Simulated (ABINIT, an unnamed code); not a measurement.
In doubt: one-shot GW on d or f shells is unsure (unnamed code), so the values of those runs are not to be relied on.

TaAgO3 (Pm-3m), treated twice.

```xyz
5
Lattice="3.9994 0.0000 0.0000 0.0000 3.9994 0.0000 0.0000 0.0000 3.9994" Properties=species:S:1:pos:R:3 pbc="T T T"
Ta    0.0000    0.0000    0.0000
Ag    1.9997    1.9997    1.9997
O     0.0000    0.0000    1.9997
O     0.0000    1.9997    0.0000
O     1.9997    0.0000    0.0000
```

The cell and positions are those that the Materials Project relaxed with its own functionals (PBE, PBE+U or r2SCAN), kept fixed. Spin-orbit coupling is left out unless a run names it.

The first (ABINIT, G0W0 on PBEsol, norm-conserving files, 2×2×2 mesh, 67 bands, screening to 114.3 eV, Godby-Needs plasmon pole) moved the gap on the mesh from 1.59 eV to 2.27 eV.

**Question.** What gap does the second give (unnamed code, G0W0 on PBEsol, PAW, 2×2×2 mesh, 67 bands, screening to 114.29 eV, contour deformation)?

2.07 eV, that is −0.20 eV from the first. The starting gaps already differ by −0.09 eV, and the corrections by −0.11 eV.

In the G0W0 run levels were corrected at 3 k points alone, so a gap called «on the mesh» is the least over those, and an edge elsewhere would be missed.

Mesh or cutoff lie under what a gap needs, so these runs test behaviour and cost; their gaps are not to be quoted.

Measured cost (PBEsol, TaAgO3, 5 atoms), on 1 thread of Intel Xeon 6975P-C (Granite Rapids), shared host:

| program | run | k-mesh | cutoff | bands | empty bands | screening cutoff | frequencies | wall time |
| --- | --- | --- | --- | --- | --- | --- | --- | --- |
| unnamed code | G0W0 | 2×2×2 | 420 eV | – | 42 | 114.3 eV | contour deformation | 3.5 s |

Each time is that of one step. Some steps read the files of earlier runs, which need not all be listed here.

[Paths, hosts, dates, memory and timing lines, banners, echoed tables and standing remarks are left out of the program output.]

[Logs are printed without paths, hosts, clocks, repeated set-up lines and the standing remarks that a program may print on its own settings, such as how far it seeks lower states.]

[Runs of the session that timed out or met a known fault of the program may be left out.]

[Hosts, paths, dates, database ids (printed as entryN), source tags and the programs' standing remarks are cut or masked in the printed files.]

[G0W0 gaps are taken among the corrected bands and points alone; a level outside them can change the order at an edge.]

[Where the unnamed code stands beside ABINIT at settings called matched, ABINIT's density can come from a denser mesh and the files from another edition; pairs whose starting gaps differed by over 0.03 eV were left out, so agreement reads better than it is.]
